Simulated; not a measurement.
# ZrS3 (layers cut from the bulk crystal): the gap up the ladder of methods

Aim: the gap of ZrS3 (layers cut from the bulk crystal) at several levels of theory on one structure, with the time that each takes.

Method: density functionals, hybrids and G0W0, plane waves, PAW.

### 1. The structure

The cell holds 8 atoms: 6 S and 2 Zr. Cell: a = 5.109 Å, b = 3.612 Å, c = 35.000 Å, α = 90.0°, β = 90.0°, γ = 90.0°. It derives from ZrS3. Vacuum lies along c.

The structure was relaxed with PBE-D3(BJ). In the band run's own cell and settings the largest force is 0.11 eV/Å. The runs that relaxed it are not among those shown. The Coulomb interaction is cut off across the vacuum.

The logs state that the PAW files were generated under PBE.

### 2. PBE on the 4×6×1 mesh

Levels along a band path and on the mesh show where this functional puts the band edges.

This step: DFT, PBE, plane waves, PAW; PAW set soft_1.

input.yaml

```yaml
crystal:
  lattice:
    - [5.1089150974, 0.0, 0.0]
    - [0.0, 3.6117255699, 0.0]
    - [0.0, 0.0, 35.0]
  atoms:
    - { symbol: S, position: [0.8797050405, 0.75, 0.4157872515] }
    - { symbol: S, position: [0.4714491674, 0.75, 0.4158064238] }
    - { symbol: Zr, position: [0.6756376397, 0.25, 0.4605983688] }
    - { symbol: S, position: [0.175629567, 0.25, 0.4859499107] }
    - { symbol: S, position: [0.675641243, 0.75, 0.5140500893] }
    - { symbol: Zr, position: [0.1756331703, 0.75, 0.5394016312] }
    - { symbol: S, position: [0.3798216426, 0.25, 0.5841935762] }
    - { symbol: S, position: [0.9715657695, 0.25, 0.5842127485] }
  periodic: [true, true, false]
kpoints:
  mp_grid: { grid: [4, 6, 1] }
  band_path:
    path: [[0, 0, 0], [0.5, 0, 0], [0.5, 0.5, 0], [0, 0.5, 0], [0, 0, 0]]
    npoints: 10
hamiltonian:
  xc: pbe
  pseudopotentials: { kind: paw, paw: { folder: soft_1 } }
scf:
  occupations: { method: fermi_dirac, width: 0.02 }
  n_extra_bands: 6
output:
  eigenvalues: true
  forces: true
  stress: true
  write_density: true
  write_potential: true
  elf: true
  volumetric_format: npy
```

Command:

```
$ dft run input.yaml --threads 4 --pin off --max-ram 17510MiB --backend cpu --events-out ev --progress --plain --runs-dir out
```

Numbers of over 12 decimals in the logs are rounded to 6 here.

Log:

```text
scf.n_extra_bands = 6 over 30 filled bands (N_el = 60.0): the run solves 36 bands
Engine: dft, aarch64-unknown-linux-gnu
Pseudopotentials: kind: paw
Pseudopotential: S, paw, valence charge 6, recommended cutoff 420 eV (normal), soft_1/S.paw
Pseudopotential: Zr, paw, valence charge 12, recommended cutoff 420 eV (normal), soft_1/Zr.paw
Functional definition: PBE
  parameter kappa = 0.804
  parameter beta = 0.066725
  exchange = pbe_x(kappa = kappa, mu = beta*pi^2/3)
  correlation = pbe_c(beta = beta)
Crystal: 8 atoms, lattice volume = 645.820 Å³
Basis set: ecut = 420 eV, 12585 PW (Γ), exchange–correlation on 72×50×480 points (8 copies of the dense FFT grid, shifted against one another)
Bands: 36, of which v1, the nominal top of the filled ones, is band 30 counted from 1 (29 counted from 0)
Symmetry: 4 space group operations
Space group: P21/m (ITA 11), of the structure as read, at distance tolerance 8.6e-5 Å
k-points: 12 of 24
Non-local potential: S, projectors of the file, l = 0: 2, l = 1: 2, l = 2: 1
Non-local potential: Zr, projectors of the file, l = 0: 3, l = 1: 2, l = 2: 2, l = 3: 1
PAW form: soft (Blöchl's): semilocal exchange-correlation on the pseudo side does not see the compensation charge
PAW one-centre angular grid: S, 110 points (default); XC on 64 Gauss nodes
PAW one-centre angular grid: Zr, 590 points (default); XC on 64 Gauss nodes
Initial density: superposition of atomic densities (neutral atoms: chi_scale 0, normalization atom)
Initial wavefunctions: pseudopotential atomic-orbital guess
Functional: x = pbe(κ = 0.804, μ = 0.219515), c = pbe(β = 0.066725)
SCF iter   1: F=—  HF=-13791.268452 eV  |F-HF|=—  |Δ(HF+E_count)|=         —  Δρ=2.28e-2  dr2=5.03e0  ethr=3.10e-3  ⟨swp⟩=12.6  Hψ=3249  notcnv=0
preconditioner: auto → Resta (q_TF=auto, 1.836 Å⁻¹)  ε∞=2.3  [insulator: Δε(μ)=1.434 eV  Ē_g=8.572 eV  σ=0.020 eV  W_gap=1.00  n_scr=64 (ndim 8)  ℏωp=9.7 eV  f_vac=0.718  D(μ)=0.00/eV (n_scr^D=0)  ε∞_Penn≈2.3  vacuum switching on, ρ_ref=5.3e-3 e/Å³]
SCF iter   2: F=—  HF=-13789.968775 eV  |F-HF|=—  |Δ(HF+E_count)|=    1.30e0  Δρ=9.84e-3  dr2=4.92e-1  ethr=3.10e-3  ⟨swp⟩=5.1  Hψ=1276  notcnv=0  defer=19
SCF iter   3: F=—  HF=-13789.905831 eV  |F-HF|=—  |Δ(HF+E_count)|=   6.29e-2  Δρ=4.27e-3  dr2=1.06e-1  ethr=8.20e-4  ⟨swp⟩=3.9  Hψ=829  notcnv=0  defer=19
SCF iter   4: F=—  HF=-13789.904592 eV  |F-HF|=—  |Δ(HF+E_count)|=   1.24e-3  Δρ=1.26e-3  dr2=3.26e-2  ethr=1.77e-4  ⟨swp⟩=4.1  Hψ=982  notcnv=0  defer=19
SCF iter   5: F=—  HF=-13789.902128 eV  |F-HF|=—  |Δ(HF+E_count)|=   2.46e-3  Δρ=5.98e-4  dr2=5.72e-3  ethr=5.43e-5  ⟨swp⟩=4.7  Hψ=943  notcnv=0  defer=19
SCF iter   6: F=—  HF=-13789.901598 eV  |F-HF|=—  |Δ(HF+E_count)|=   5.30e-4  Δρ=2.05e-4  dr2=2.23e-4  ethr=9.53e-6  ⟨swp⟩=2.7  Hψ=752  notcnv=0  defer=19
SCF iter   7: F=—  HF=-13789.901768 eV  |F-HF|=—  |Δ(HF+E_count)|=   1.70e-4  Δρ=4.29e-5  dr2=1.54e-5  ethr=3.72e-7  ⟨swp⟩=3.1  Hψ=981  notcnv=0  defer=19
SCF iter   8: F=—  HF=-13789.901648 eV  |F-HF|=—  |Δ(HF+E_count)|=   1.19e-4  Δρ=1.36e-5  dr2=1.14e-6  ethr=2.56e-8  ⟨swp⟩=3.2  Hψ=944  notcnv=0  defer=19
SCF iter   9: F=-13789.901649 eV  HF=-13789.901649 eV  |F-HF|=1.46e-8  |Δ(HF+E_count)|=   3.01e-7  Δρ=2.57e-6  dr2=5.55e-8  ethr=1.67e-10  ⟨swp⟩=27.1  Hψ=5912  notcnv=0
SCF 1 converged in 9 iterations: F = -13789.901649 eV  dr2 = 5.55e-8
[...]
NSCF: frozen V_eff on 41 k-points
SCF converged after 9 iterations
Free energy (F): -13789.901649 eV
Harris-Foulkes:  -13789.901649 eV  (|F-HF|=1.46e-8)
Internal energy: -13789.901649 eV  (E = F + TS)
E sigma→0 (E₀):  -13789.901649 eV
Fermi energy:    -5.410695 eV
--- Per-component energies (eV) ---
  E_band       = -1101.695834
  E_kinetic    = 1268.734271
  E_local      = -113368.423390  (includes V_loc(G=0)·N_el)
  E_nonlocal   = 353.819243
  E_hartree    = 55877.468892
  E_xc         = -845.371976
  E_vxc        = -865.063914  (∫ρ·V_xc dr)
  E_paw        = -9578.107900  (= ΣΔE_a)
  E_vpaw       = -245.697685  (= ΣTr[D̂ρ^β])
  E_aug_tail   = -0.000048  (compensation charges beyond the density's cutoff)
  E_ewald      = 52501.979258
  E_smearing   = -0.000000  (= −TS)
  E_closure    = 0.000000  (closes the sum)
  Σ components = -13789.901649   (vs F -13789.901649, Δ=0.00e0)
--- Forces (eV/Å), atoms counted from 1 ---
  atom   1  S     -0.01926571     0.00000000    -0.11041077
  atom   2  S      0.01939982    -0.00000000    -0.11108018
  atom   3  Zr    -0.00016702     0.00000000    -0.08083077
  atom   4  S      0.00005783    -0.00000000    -0.01703810
  atom   5  S     -0.00005783     0.00000000     0.01703810
  atom   6  Zr     0.00016702    -0.00000000     0.08083077
  atom   7  S     -0.01939982     0.00000000     0.11108018
  atom   8  S      0.01926571    -0.00000000     0.11041077
  max |Σ_I F_I| component: 0.00e0 eV/Å
--- 2D stress c σ (N/m, compression-positive) ---
        2.201871      -0.000000       0.000000
       -0.000000       2.257237       0.000000
        0.000000       0.000000       0.000000
  P = ½ c Tr σ = 2.2296 N/m
--- Band table (eV; the first three rows and the last of 12) ---
  k-point 0: bands = [... 26 lower, -6.3305, -6.2796, -6.0650, -6.0522, -4.8686, -4.3433, -2.4911, -2.4803, ... 2 higher]
  k-point 1: bands = [... 26 lower, -6.7294, -6.4971, -6.4209, -6.3845, -4.1905, -3.6827, -2.4846, -2.2759, ... 2 higher]
  k-point 2: bands = [... 26 lower, -7.3611, -7.3353, -6.6920, -6.5969, -3.1266, -2.9776, -2.4177, -2.1744, ... 2 higher]
  k-point 11: bands = [... 26 lower, -7.4905, -7.4905, -6.9408, -6.9408, -4.2198, -4.2198, -2.6963, -2.6963, ... 2 higher]
```

It took 15 s on 4 threads of Arm Neoverse V2, shared host; peak memory 1.1 GiB; 56 s of CPU time.

In the SCF lines HF is the Harris–Foulkes energy and dr2 the Hartree energy of the density residual, in eV; the loop may stop once dr2 is under the threshold and the program's other checks hold. Hψ counts applications of the Hamiltonian.

Numbers from this step:

| Property | Result |
| --- | --- |
| filled bands | 30 |
| gap | 1.086 eV |
| valence top at | k = (0.200, 0.000, 0.000) |
| conduction bottom at | Γ |
| least direct gap | 1.179 eV |
| cell height | 35 Å |
| thickness between outer atoms | 5.895 Å |
| ionisation potential (top face) | 5.955 eV |
| electron affinity (top face) | 4.869 eV |

Over mesh and path the gap is 1.086 eV, from k = (0.200, 0.000, 0.000) to k = Γ. The least direct gap found is 1.179 eV, at k = (0.100, 0.000, 0.000). On the 4×6×1 mesh alone the same run gives 1.098 eV, so that mesh misses an edge of PBE: 1.098 − 1.086 = +0.012 eV.

### 3. PBE+SOC on the 4×6×1 mesh

This run has two-component orbitals with spin-orbit coupling.

This step: DFT, PBE with spin-orbit coupling, plane waves, PAW; PAW set soft_1.

Edit input.yaml of step 2 so:

```diff
@@ -22,6 +22,9 @@
   xc: pbe
-  pseudopotentials: { kind: paw, paw: { folder: soft_1 } }
+  pseudopotentials: { kind: paw_fr, paw: { folder: soft_1 } }
 scf:
   occupations: { method: fermi_dirac, width: 0.02 }
-  n_extra_bands: 6
+  n_extra_bands: 12
+magnetization:
+  noncollinear: true
+  spin_orbit: true
 output:
@@ -30,5 +33 @@
   stress: true
-  write_density: true
-  write_potential: true
-  elf: true
-  volumetric_format: npy
```

Log:

```text
[...]
non-collinear run that drives no moment, with spin-orbit: no starting moment large enough to seed its density (crystal.atoms[].spin), no starting occupations that ask for one, no magnetisation constraint and no magnetic field, so the semilocal B_xc is pinned to zero
Crystal: 8 atoms, lattice volume = 645.820 Å³
Basis set: ecut = 420 eV, 12585 PW (Γ), exchange–correlation on 72×50×480 points (8 copies of the dense FFT grid, shifted against one another)
Bands: 72, of which v1, the nominal top of the filled ones, is band 60 counted from 1 (59 counted from 0)
Symmetry: 4 space group operations + 4 with time reversal
[...]
k-points: 12 of 24
Projection manifold: j_resolved (fully-relativistic pseudo-atomic orbitals)
[...]
atom   4  S      0.00005924    -0.00000000    -0.01665848
  atom   5  S     -0.00005924     0.00000000     0.01665848
  atom   6  Zr     0.00016591    -0.00000000     0.08064012
  atom   7  S     -0.01831429     0.00000000     0.11092343
  atom   8  S      0.01817690    -0.00000000     0.11025702
  max |Σ_I F_I| component: 1.39e-17 eV/Å
--- 2D stress c σ (N/m, compression-positive) ---
        2.204570      -0.000000       0.000000
       -0.000000       2.252278       0.000000
        0.000000       0.000000       0.000000
  P = ½ c Tr σ = 2.2284 N/m
--- Band table (eV; the first three rows and the last of 12) ---
  k-point 0: bands = [... 56 lower, -6.0877, -6.0877, -6.0258, -6.0258, -4.8674, -4.8674, -4.3423, -4.3423, ... 8 higher]
  k-point 1: bands = [... 56 lower, -6.4292, -6.4292, -6.3742, -6.3742, -4.1898, -4.1898, -3.6822, -3.6822, ... 8 higher]
  k-point 2: bands = [... 56 lower, -6.6917, -6.6917, -6.5947, -6.5947, -3.1282, -3.1282, -2.9759, -2.9759, ... 8 higher]
  k-point 11: bands = [... 56 lower, -6.9401, -6.9401, -6.9401, -6.9401, -4.2196, -4.2196, -4.2196, -4.2196, ... 8 higher]
[key lines of the parts left out:]
SCF converged after 10 iterations
Magnetization: |M| = 0.0000 μB,  M = (+0.0000, +0.0000, +0.0000) μB
Free energy (F): -13791.645451 eV
Fermi energy:    -5.408780 eV
```

Wall time 2.3 min (4 threads); peak memory 3.2 GiB; 9.1 min of CPU time.

This step gave:

| Quantity | Value |
| --- | --- |
| filled bands | 60 |
| gap | 1.085 eV |
| valence top at | k = (0.200, 0.000, 0.000) |
| conduction bottom at | Γ |
| least direct gap | 1.158 eV |
| cell height | 35 Å |
| thickness between outer atoms | 5.895 Å |
| ionisation potential (top face) | 5.952 eV |
| electron affinity (top face) | 4.867 eV |

Over mesh and path the gap is 1.085 eV, from k = (0.200, 0.000, 0.000) to k = Γ. The least direct gap found is 1.158 eV, at k = Γ. On the 4×6×1 mesh alone the same run gives 1.097 eV, so that mesh misses an edge of PBE+SOC: 1.097 − 1.085 = +0.012 eV. PBE+SOC against PBE: 1.085 − 1.086 = −0.001 eV, with the same mesh, set of files (read in its fully relativistic form for the spin-orbit run) and cutoff, and both edges at the same k points.

### 4. HSE06 on the 2×4×1 mesh

HSE06 mixes in a quarter of exact exchange at short range.

This step: DFT, HSE06, plane waves, PAW; PAW set soft_1.

Edit input.yaml of step 3 so:

```diff
@@ -16,18 +16,20 @@
 kpoints:
-  mp_grid: { grid: [4, 6, 1] }
+  mp_grid: { grid: [2, 4, 1] }
   band_path:
-    path: [[0, 0, 0], [0.5, 0, 0], [0.5, 0.5, 0], [0, 0.5, 0], [0, 0, 0]]
-    npoints: 10
+    path:
+      - [0.0, 0.0, 0.0]
+      - [0.5, 0.0, 0.0]
+      - [0.5, 0.5, 0.0]
+      - [0.0, 0.5, 0.0]
+      - [0.2, 0.0, 0.0]
+      - [0.1, 0.0, 0.0]
+    npoints: 1
 hamiltonian:
-  xc: pbe
-  pseudopotentials: { kind: paw_fr, paw: { folder: soft_1 } }
+  xc: hse06
+  pseudopotentials: { kind: paw, paw: { folder: soft_1 } }
 scf:
-  occupations: { method: fermi_dirac, width: 0.02 }
-  n_extra_bands: 12
-magnetization:
-  noncollinear: true
-  spin_orbit: true
+  occupations: { method: fixed }
+  n_extra_bands: 6
+  convergence: { dr2_threshold: 1.0e-10 }
 output:
   eigenvalues: true
-  forces: true
-  stress: true
```

Log:

```text
[...]
exact exchange: scf.exx.singularity resolves to wigner_seitz, which cuts the screened interaction at the faces of the exchange supercell's Wigner-Seitz cell, so that each pair interacts once, at the shortest of its separations (the periodic images that this leaves out come, for a point-like exchange hole, to about 0.002 eV on a filled level). The cut falls within the interaction's reach, and what an exchange supercel [...]
[...]
k-point 0: bands = [... 26 lower, -7.0075, -6.9175, -6.7355, -6.6820, -4.6256, -4.0204, -2.1932, -2.1140, ... 2 higher]
  k-point 1: bands = [... 26 lower, -7.7816, -7.6171, -7.2683, -7.2439, -3.2870, -2.8925, -2.0263, -1.8860, ... 2 higher]
  k-point 2: bands = [... 26 lower, -8.4319, -8.4319, -7.4582, -7.4582, -2.2273, -2.2273, -1.8271, -1.8271, ... 2 higher]
  k-point 5: bands = [... 26 lower, -8.2806, -8.2806, -7.6775, -7.6775, -3.7705, -3.7705, -2.3753, -2.3753, ... 2 higher]
  the weakly bound empty levels are not read free of the cell's end (exact_exchange)
[key lines of the parts left out:]
Free energy (F): -13798.011546 eV
Fermi energy:    -6.681966 eV
```

The job ended after 2.8 min (4 threads; peak memory 8.9 GiB).

This step gave:

* gap: 1.965 eV
* valence top at: k = (0.200, 0.000, 0.000)
* conduction bottom at: Γ
* least direct gap: 2.056 eV
* ionisation potential (top face): 6.591 eV
* electron affinity (top face): 4.626 eV
* exact-exchange fraction: 0.25

Over mesh and listed points the gap is 1.965 eV, from k = (0.200, 0.000, 0.000) to k = Γ. The least direct gap found is 2.056 eV, at k = Γ. On the 2×4×1 mesh alone the same run gives 2.056 eV, so that mesh misses an edge of HSE06: 2.056 − 1.965 = +0.091 eV. HSE06 against PBE: 1.965 − 1.086 = +0.879 eV. The runs also differ in mesh (4×6×1 and 2×4×1), so how much of this comes from the functional alone is not known.

### 5. PBE0 on the 2×4×1 mesh

PBE0 mixes in a quarter of exact exchange at all distances.

This step: DFT, PBE0, plane waves, PAW; PAW set soft_1.

Edit input.yaml of step 4 so:

```diff
@@ -27,3 +27,3 @@
 hamiltonian:
-  xc: hse06
+  xc: pbe0
   pseudopotentials: { kind: paw, paw: { folder: soft_1 } }
@@ -32,4 +32,7 @@
   n_extra_bands: 6
-  convergence: { dr2_threshold: 1.0e-10 }
 output:
   eigenvalues: true
+  write_density: true
+  write_potential: true
+  elf: true
+  volumetric_format: npy
```

Log:

```text
[...]
Crystal: 8 atoms, lattice volume = 645.820 Å³
Basis set: ecut = 420 eV, 12585 PW (Γ)
Bands: 36, of which v1, the nominal top of the filled ones, is band 30 counted from 1 (29 counted from 0)
Symmetry: 4 space group operations
[...]
k-points: 6 of 8
[...]
SCF iter   7: F=-13789.645366 eV  HF=-13789.645412 eV  |F-HF|=4.65e-5  |Δ(HF+E_count)|=   3.68e-4  Δρ=1.06e-4  dr2=8.39e-5  ethr=1.37e-6  ⟨swp⟩=4.3  Hψ=705  notcnv=0
[...]
k-point 0: bands = [... 26 lower, -7.3931, -7.2974, -7.1056, -7.0522, -4.2727, -3.6632, -1.8404, -1.7528, ... 2 higher]
  k-point 1: bands = [... 26 lower, -8.1725, -8.0003, -7.6574, -7.6320, -2.9226, -2.5247, -1.6674, -1.5251, ... 2 higher]
  k-point 2: bands = [... 26 lower, -8.8245, -8.8245, -7.8466, -7.8466, -1.8666, -1.8666, -1.4515, -1.4515, ... 2 higher]
  k-point 5: bands = [... 26 lower, -8.6722, -8.6722, -8.0679, -8.0679, -3.4009, -3.4009, -2.0143, -2.0143, ... 2 higher]
  the weakly bound empty levels are not read free of the cell's end (exact_exchange)
[key lines of the parts left out:]
Free energy (F): -13798.626023 eV
Fermi energy:    -7.052207 eV
```

Wall time 3.3 min (4 threads); peak memory 8.9 GiB; 12 min of CPU time.

Numbers from this step:

- gap: 2.677 eV
- valence top at: k = (0.200, 0.000, 0.000)
- conduction bottom at: Γ
- least direct gap: 2.779 eV
- ionisation potential (top face): 6.950 eV
- electron affinity (top face): 4.273 eV
- exact-exchange fraction: 0.25

Over mesh and listed points the gap is 2.677 eV, from k = (0.200, 0.000, 0.000) to k = Γ. The least direct gap found is 2.779 eV, at k = Γ. On the 2×4×1 mesh alone the same run gives 2.779 eV, so that mesh misses an edge of PBE0: 2.779 − 2.677 = +0.102 eV. PBE0 against HSE06: 2.677 − 1.965 = +0.712 eV, with the same mesh, files and cutoff, and both edges at the same k points. The program's warnings for this run: xc potential rough in thin density.

### 6. G0W0@PBE, 4×4×1 mesh, 442 empty bands, screening to 45 eV, PAW set soft_1 files

G0W0 replaces the xc potential by a self-energy built once from the orbitals of the start. Levels are corrected in the window of bands that the input names, at points of the mesh.

This step: G0W0 on PBE, plane waves, PAW; PAW set soft_1.

Edit input.yaml of step 5 so:

```diff
@@ -16,14 +16,5 @@
 kpoints:
-  mp_grid: { grid: [2, 4, 1] }
-  band_path:
-    path:
-      - [0.0, 0.0, 0.0]
-      - [0.5, 0.0, 0.0]
-      - [0.5, 0.5, 0.0]
-      - [0.0, 0.5, 0.0]
-      - [0.2, 0.0, 0.0]
-      - [0.1, 0.0, 0.0]
-    npoints: 1
+  mp_grid: { grid: [4, 4, 1] }
 hamiltonian:
-  xc: pbe0
+  xc: pbe
   pseudopotentials: { kind: paw, paw: { folder: soft_1 } }
@@ -31,8 +22,8 @@
   occupations: { method: fixed }
-  n_extra_bands: 6
-output:
-  eigenvalues: true
-  write_density: true
-  write_potential: true
-  elf: true
-  volumetric_format: npy
+  convergence: { dr2_threshold: 1.0e-10 }
+gw:
+  n_empty_bands: 442
+  ecut_chi: 45.0
+  qp_bands: [v2, c2]
+  qp_kpoints: band_edges
+  screening: { model: contour_deformation }
```

Log:

```text
[...]
Crystal: 8 atoms, lattice volume = 645.820 Å³
Basis set: ecut = 420 eV, 12585 PW (Γ)
Bands: 38, of which v1, the nominal top of the filled ones, is band 30 counted from 1 (29 counted from 0)
Symmetry: 4 space group operations
[...]
k-points: 9 of 16
[...]
3    31     -4.6106    -9.5923    -4.1584   -14.6518  0.7509    -3.6764    -3.7094  root
     3    32     -4.3390    -9.8543    -4.3728   -15.1857  0.7457    -3.3389    -3.3805  root
     6    29     -6.1563   -18.2181     2.1220   -15.8701  0.7409    -6.3837    -6.3823  root
     6    30     -6.1559   -18.2181     2.1220   -15.8700  0.7409    -6.3834    -6.3819  root
     6    31     -4.5118    -9.8402    -3.8346   -14.6259  0.7485    -3.5231    -3.5608  root
     6    32     -4.5112    -9.8402    -3.8355   -14.6266  0.7485    -3.5225    -3.5602  root
[key lines of the parts left out:]
SCF converged after 12 iterations
Free energy (F): -13789.871931 eV
Fermi energy:    -5.958426 eV
```

Run time: 3.8 min. Hardware: 4 threads; peak memory 4 GiB.

This step gave:

```yaml
bands_summed: 472
plane_waves_in_the_screening_matrix: 429
g0w0_gap_over_the_corrected_points: 2.140 eV
k_of_the_valence_top: 0.25, 0, 0
k_of_the_conduction_bottom: 0, 0, 0
starting_gap_on_the_mesh: 1.093 eV
z_at_the_valence_top: 0.7442
z_at_the_conduction_bottom: 0.7552
least_direct_g0w0_gap_over_the_corrected_points: 2.193 eV
```

Over 3 of 9 irreducible mesh points the G0W0 gap is 2.140 eV, from k = (0.250, 0.000, 0.000) to k = Γ. The PBE gap of this run on the mesh is 1.093 eV. The two states that bound the G0W0 gap lie that far apart at the start, so the correction of the gap is 2.140 − 1.093 = +1.047 eV.

(Continued in part 2 of 2.)

[Paths, hosts, dates, memory and timing lines, banners, echoed tables and standing remarks are left out of the program output.]

[Logs are printed without paths, hosts, clocks, repeated set-up lines and the standing remarks that a program may print on its own settings, such as how far it seeks lower states.]

[Runs of the session that timed out or met a known fault of the program may be left out.]

[Cells called generated may have been cut or substituted from an entry of the Crystallography Open Database or the Materials Project.]

[Hosts, paths, dates, database ids (printed as entryN), source tags and the programs' standing remarks are cut or masked in the printed files.]
